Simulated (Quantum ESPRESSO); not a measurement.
**RbCl (Fm-3m): modes at Γ and the response to a field**

Aim: the zone-centre modes of RbCl (Fm-3m).

Method: DFT LDA, scalar-relativistic, plane waves, PseudoDojo norm-conserving pseudopotentials, in Quantum ESPRESSO 7.5.

The database entry behind the starting cell differs from later determinations by our own check (about 0.5 % short), so it need not match the best structure at ambient conditions.

### Step 1. The structure

It takes space group Fm-3m (No. 225, cubic). Conventional cell: a = 6.548 Å, b = 6.548 Å, c = 6.548 Å, α = 90.00°, β = 90.00°, γ = 90.00°. Nearest to Rb lie 6 Cl at 3.27 Å. Nearest to Cl lie 6 Rb at 3.27 Å. Farther neighbours and most contacts between anions are not listed.

### Step 2. A first look

Before anything dear is run, a loose run with smearing shows whether this is a metal and how far the cell is from rest.

probe.in reads:

```
&control
   calculation = 'scf'
   prefix = 'x'
   outdir = './tmp'
   pseudo_dir = './pseudo'
   tprnfor = .true.
   tstress = .true.
   verbosity = 'high'
/
&system
   ibrav = 0
   nat = 2
   ntyp = 2
   ecutwfc = 56.0
   occupations = 'smearing'
   smearing = 'gaussian'
   degauss = 0.01
/
&electrons
   conv_thr = 1.0d-07
   mixing_beta = 0.7
   electron_maxstep = 100
/
ATOMIC_SPECIES
 Rb     85.4678  Rb.upf
 Cl     35.4500  Cl.upf
CELL_PARAMETERS angstrom
     0.000000000    3.274000000    3.274000000
     3.274000000    0.000000000    3.274000000
     3.274000000    3.274000000    0.000000000
ATOMIC_POSITIONS crystal
 Rb     0.000000000   0.000000000   0.000000000
 Cl     0.500000000   0.500000000   0.500000000
K_POINTS automatic
 6 6 6 0 0 0
```

Launch:

```bash
$ OMP_NUM_THREADS=1 mpirun -n 4 pw.x -nk 4 -in probe.in > probe.out
```

Output:

```text
[banners, grids, parts of the stress and lines that vanish by symmetry left out]
Program PWSCF v.7.5
     Message from routine setup:
     using ibrav=0 with symmetry is DISCOURAGED, use correct ibrav instead
[...]
kinetic-energy cutoff     =      56.0000  Ry
     charge density cutoff     =     224.0000  Ry
     scf convergence threshold =      1.0E-07
[...]
Exchange-correlation= SLA  PW   NOGX NOGC
                           (   1   4   0   0   0   0   0)
[...]
48 Sym. Ops., with inversion, found
[...]
(     0          1          0      )
                  (     0          0          1      )
[...]
( -0.0000000  1.0000000  0.0000000 )
                  ( -0.0000000  0.0000000  1.0000000 )
[...]
(     1          0         -1      )
                  (     0          0         -1      )
[...]
(  0.0000000 -1.0000000 -0.0000000 )
[...]
(    -1          1          0      )
                  (     0          1         -1      )
[...]
( -1.0000000  0.0000000 -0.0000000 )
                  ( -0.0000000  1.0000000 -0.0000000 )
[...]
number of k points=    16  Gaussian smearing, width (Ry)=  0.0100
[...]
End of self-consistent calculation
[...]
the Fermi energy is     3.2660 ev
!    total energy              =     -87.30338557 Ry
[...]
convergence has been achieved in   6 iterations
[...]
atom    1 type  1   force =    -0.00000000   -0.00000000   -0.00000000
     atom    2 type  2   force =    -0.00000000   -0.00000000    0.00000000
[...]
Total force =     0.000000     Total SCF correction =     0.000000
[...]
total   stress  (Ry/bohr**3)                   (kbar)     P=      -14.28
[...]
XML data file, charge density, pseudopotentials, collected wavefunctions

   JOB DONE.
```

The job ended after 17 s (4 MPI ranks of Intel Xeon at 2.50GHz (Skylake/Cascade Lake), shared host; 49 s of CPU time).

Read from the output:

```yaml
volume_per_atom: 35.09 Å³
pressure: -1.428 GPa
gap_on_the_k_mesh: 4.595 eV
```

A gap of 4.6 eV opens on this mesh, so the crystal is taken as an insulator; the start stands at -1.4 GPa.

### Step 3. Relaxation

The relaxation runs at a cutoff a fifth above that of the response, since stress converges more slowly with the basis than frequencies do. Forces and stress are brought to rest with tight thresholds.

relax.in reads:

```
&control
   calculation = 'vc-relax'
   prefix = 'x'
   outdir = './tmp'
   pseudo_dir = './pseudo'
   tprnfor = .true.
   tstress = .true.
   forc_conv_thr = 2.0d-05
   etot_conv_thr = 1.0d-07
   nstep = 40
/
&system
   ibrav = 0
   nat = 2
   ntyp = 2
   ecutwfc = 67
   occupations = 'fixed'
   nbnd = 10
/
&electrons
   conv_thr = 1.0d-11
   mixing_beta = 0.7
   electron_maxstep = 100
/
&ions
/
&cell
   press_conv_thr = 0.2
/
ATOMIC_SPECIES
 Rb     85.4678  Rb.upf
 Cl     35.4500  Cl.upf
CELL_PARAMETERS angstrom
     0.000000000    3.274000000    3.274000000
     3.274000000    0.000000000    3.274000000
     3.274000000    3.274000000    0.000000000
ATOMIC_POSITIONS crystal
 Rb     0.000000000   0.000000000   0.000000000
 Cl     0.500000000   0.500000000   0.500000000
K_POINTS automatic
 6 6 6 0 0 0
```

Launch:

```bash
$ OMP_NUM_THREADS=1 mpirun -n 4 pw.x -nk 4 -in relax.in > relax.out
```

Output:

```text
[banners, grids, parts of the stress and lines that vanish by symmetry left out]
[banner, memory and clock lines left out]
Program PWSCF v.7.5

[...]
kinetic-energy cutoff     =      67.0000  Ry
     charge density cutoff     =     268.0000  Ry
     scf convergence threshold =      1.0E-11
[...]
energy convergence thresh.=      1.0E-07
     force convergence thresh. =      2.0E-05
     press convergence thresh. =      2.0E-01
     Exchange-correlation= SLA  PW   NOGX NOGC
                           (   1   4   0   0   0   0   0)
[...]
48 Sym. Ops., with inversion, found
[...]
number of k points=    16
[...]
c_bands:  1 eigenvalues not converged
[...]
End of self-consistent calculation
[...]
highest occupied, lowest unoccupied level (ev):     0.8756    5.4710
!    total energy              =     -87.30346185 Ry
[...]
convergence has been achieved in  10 iterations
[...]
atom    1 type  1   force =    -0.00000000   -0.00000000    0.00000000
     atom    2 type  2   force =    -0.00000000    0.00000000    0.00000000
     Total force =     0.000000     Total SCF correction =     0.000000
[...]
total   stress  (Ry/bohr**3)                   (kbar)     P=      -14.07
[...]
number of bfgs steps    =   0
[...]
CELL_PARAMETERS (angstrom)
[...]
ATOMIC_POSITIONS (crystal)
Rb               0.0000000000        0.0000000000       -0.0000000000
Cl               0.5000000000        0.5000000000        0.5000000000
[...]
New effective cutoffs (rho, wfc):  268.40   67.30
[...]
End of self-consistent calculation
[...]
highest occupied, lowest unoccupied level (ev):     0.9248    5.5422
!    total energy              =     -87.30377398 Ry
[...]
convergence has been achieved in   7 iterations
[...]
atom    1 type  1   force =     0.00000000    0.00000000    0.00000000
     atom    2 type  2   force =    -0.00000000   -0.00000000   -0.00000000
     Total force =     0.000000     Total SCF correction =     0.000000
[...]
total   stress  (Ry/bohr**3)                   (kbar)     P=      -13.03
[...]
number of bfgs steps    =   1
[...]
WARNING: bfgs curvature condition failed, Theta= 0.868
[...]
CELL_PARAMETERS (angstrom)
[...]
ATOMIC_POSITIONS (crystal)
Rb               0.0000000000        0.0000000000       -0.0000000000
Cl               0.5000000000        0.5000000000        0.5000000000
[...]
New effective cutoffs (rho, wfc):  270.34   67.79
[...]
End of self-consistent calculation
[...]
highest occupied, lowest unoccupied level (ev):     0.9998    5.6506
!    total energy              =     -87.30419347 Ry
[...]
convergence has been achieved in   8 iterations
[...]
atom    1 type  1   force =     0.00000000   -0.00000000   -0.00000000
     atom    2 type  2   force =     0.00000000   -0.00000000   -0.00000000
     Total force =     0.000000     Total SCF correction =     0.000000
[...]
total   stress  (Ry/bohr**3)                   (kbar)     P=      -11.38
[...]
number of bfgs steps    =   2
[...]
CELL_PARAMETERS (angstrom)
[...]
ATOMIC_POSITIONS (crystal)
[...]
New effective cutoffs (rho, wfc):  273.29   68.53
[...]
End of self-consistent calculation
[...]
atom    1 type  1   force =    -0.00000000    0.00000000    0.00000000
     atom    2 type  2   force =     0.00000000   -0.00000000   -0.00000000
     Total force =     0.000000     Total SCF correction =     0.000000
[...]
total   stress  (Ry/bohr**3)                   (kbar)     P=       -4.18
[...]
number of bfgs steps    =   4
[...]
CELL_PARAMETERS (angstrom)
[...]
ATOMIC_POSITIONS (crystal)
[...]
New effective cutoffs (rho, wfc):  281.95   70.70
[...]
highest occupied, lowest unoccupied level (ev):     1.4608    6.3158
!    total energy              =     -87.30532718 Ry
[...]
convergence has been achieved in   8 iterations
[...]
atom    1 type  1   force =     0.00000000    0.00000000    0.00000000
     atom    2 type  2   force =    -0.00000000   -0.00000000    0.00000000
     Total force =     0.000000     Total SCF correction =     0.000000
[...]
total   stress  (Ry/bohr**3)                   (kbar)     P=        0.44
[...]
number of bfgs steps    =   5
[...]
CELL_PARAMETERS (angstrom)
[...]
ATOMIC_POSITIONS (crystal)
[...]
New effective cutoffs (rho, wfc):  281.56   70.60
[...]
highest occupied, lowest unoccupied level (ev):     1.4448    6.2928
!    total energy              =     -87.30532849 Ry
[...]
convergence has been achieved in   7 iterations
[...]
atom    1 type  1   force =     0.00000000    0.00000000    0.00000000
     atom    2 type  2   force =     0.00000000   -0.00000000   -0.00000000
     Total force =     0.000000     Total SCF correction =     0.000000
[...]
total   stress  (Ry/bohr**3)                   (kbar)     P=       -0.02
[...]
number of bfgs steps    =   6
[...]
CELL_PARAMETERS (angstrom)
[...]
ATOMIC_POSITIONS (crystal)
[...]
New effective cutoffs (rho, wfc):  281.57   70.60
[...]
End of self-consistent calculation
[...]
highest occupied, lowest unoccupied level (ev):     1.4455    6.2937
!    total energy              =     -87.30532849 Ry
[...]
convergence has been achieved in   4 iterations
[...]
atom    1 type  1   force =    -0.00000000    0.00000000   -0.00000000
     atom    2 type  2   force =     0.00000000   -0.00000000    0.00000000
     Total force =     0.000000     Total SCF correction =     0.000000
[...]
total   stress  (Ry/bohr**3)                   (kbar)     P=        0.00
[...]
bfgs converged in   8 scf cycles and   7 bfgs steps
[...]
End of BFGS Geometry Optimization
     Final enthalpy           =     -87.3053284908 Ry
     File ./tmp/x.bfgs deleted, as requested
[...]
CELL_PARAMETERS (angstrom)
[...]
ATOMIC_POSITIONS (crystal)
Rb               0.0000000000        0.0000000000       -0.0000000000
Cl               0.5000000000        0.5000000000        0.5000000000
[...]
Final scf calculation at the relaxed structure.
[...]
kinetic-energy cutoff     =      67.0000  Ry
     charge density cutoff     =     268.0000  Ry
     scf convergence threshold =      1.0E-13
[...]
press convergence thresh. =      2.0E-01
     Exchange-correlation= SLA  PW   NOGX NOGC
                           (   1   4   0   0   0   0   0)
[...]
48 Sym. Ops., with inversion, found
[...]
number of k points=    16
[...]
c_bands:  1 eigenvalues not converged
     c_bands:  1 eigenvalues not converged
[...]
End of self-consistent calculation
[...]
highest occupied, lowest unoccupied level (ev):     1.4455    6.2937
!    total energy              =     -87.30532672 Ry
[...]
convergence has been achieved in  11 iterations
[...]
atom    1 type  1   force =     0.00000000    0.00000000    0.00000000
     atom    2 type  2   force =     0.00000000   -0.00000000   -0.00000000
     Total force =     0.000000     Total SCF correction =     0.000000
[...]
total   stress  (Ry/bohr**3)                   (kbar)     P=        0.00
[...]
XML data file, charge density, pseudopotentials, collected wavefunctions
```

Elapsed: 3 min, on 4 MPI ranks.

Relaxation path:

```
step  energy less that of the first step (eV)  largest force (eV/Å)  pressure (GPa)  volume (Å³)
   1                                   0.0000                0.0000           -1.41        70.19
   2                                  -0.0042                0.0000           -1.30        69.69
   3                                  -0.0100                0.0000           -1.14        68.94
   4                                  -0.0169                0.0000           -0.87        67.82
   5                                  -0.0236                0.0000           -0.42        66.18
   6                                  -0.0254                0.0000            0.04        64.72
   7                                  -0.0254                0.0000            0.00        64.86
   8                                  -0.0254                0.0000            0.00        64.85
   9                                  -0.0254                0.0000            0.00        64.85
```

```
conventional cell, symmetrised  before  after  change
                         a (Å)   6.548  6.378  -2.6 %
                         b (Å)   6.548  6.378  -2.6 %
                         c (Å)   6.548  6.378  -2.6 %
              volume (Å³/atom)   35.09  32.43  -7.6 %
```

Final coordinates:

```
CELL_PARAMETERS angstrom
0.00000 3.18885 3.18885
3.18885 0.00000 3.18885
3.18885 3.18885 0.00000
ATOMIC_POSITIONS crystal
Rb 0.00000 0.00000 0.00000
Cl 0.50000 0.50000 0.50000
```

The last row of the table of steps is pw.x's closing run on a basis chosen anew for the final cell, so its energy can jump.

Read from the output:

| Property | Result |
| --- | --- |
| volume per atom | 32.43 Å³ |
| pressure | 0 GPa |
| gap on the k-mesh | 4.848 eV |

The volume changes by -7.6 % from the cell with which this run began.

### Step 4. Ground state

Perturbation theory inherits every error of the wavefunctions, so the threshold is set near the limit of the arithmetic. With a gap, occupations are fixed, which also allows the response to an electric field.

scf.in reads:

```
&control
   calculation = 'scf'
   prefix = 'x'
   outdir = './tmp'
   pseudo_dir = './pseudo'
   tprnfor = .true.
   tstress = .true.
/
&system
   ibrav = 0
   nat = 2
   ntyp = 2
   ecutwfc = 56.0
   occupations = 'fixed'
   nbnd = 10
/
&electrons
   conv_thr = 1.0d-12
   mixing_beta = 0.7
   electron_maxstep = 100
/
ATOMIC_SPECIES
 Rb     85.4678  Rb.upf
 Cl     35.4500  Cl.upf
CELL_PARAMETERS angstrom
     0.000000000    3.188852717    3.188852717
     3.188852717    0.000000000    3.188852717
     3.188852717    3.188852717    0.000000000
ATOMIC_POSITIONS crystal
 Rb     0.000000000   0.000000000   0.000000000
 Cl     0.500000000   0.500000000   0.500000000
K_POINTS automatic
 6 6 6 0 0 0
```

Launch:

```bash
$ OMP_NUM_THREADS=1 mpirun -n 4 pw.x -nk 4 -in scf.in > scf.out
```

Output:

```text
[banners, grids, parts of the stress and lines that vanish by symmetry left out]
[banner, memory and clock lines left out]
Program PWSCF v.7.5

[...]
kinetic-energy cutoff     =      56.0000  Ry
     charge density cutoff     =     224.0000  Ry
     scf convergence threshold =      1.0E-12
[...]
Exchange-correlation= SLA  PW   NOGX NOGC
                           (   1   4   0   0   0   0   0)
[...]
48 Sym. Ops., with inversion, found
[...]
number of k points=    16
[...]
End of self-consistent calculation
[...]
highest occupied, lowest unoccupied level (ev):     1.4456    6.2937
!    total energy              =     -87.30525024 Ry
[...]
convergence has been achieved in  10 iterations
[...]
atom    1 type  1   force =    -0.00000000   -0.00000000    0.00000000
     atom    2 type  2   force =    -0.00000000    0.00000000   -0.00000000
     Total force =     0.000000     Total SCF correction =     0.000000
[...]
total   stress  (Ry/bohr**3)                   (kbar)     P=       -0.25
[...]
XML data file, charge density, pseudopotentials, collected wavefunctions
```

Wall time 29 s (4 MPI ranks); 69 s of CPU time.

This step gave:

```yaml
pressure: -0.02500 GPa
```

The cell stands at -0.025 GPa, close enough for phonons.

[end of part 1 of 2]

[Host names and launcher messages were left out of these logs when they were recorded.]

[Logs are printed without paths, hosts, clocks, repeated set-up lines and the standing remarks that a program may print on its own settings, such as how far it seeks lower states.]

[Hosts, paths, dates, database ids (printed as entryN), source tags and the programs' standing remarks are cut or masked in the printed files.]
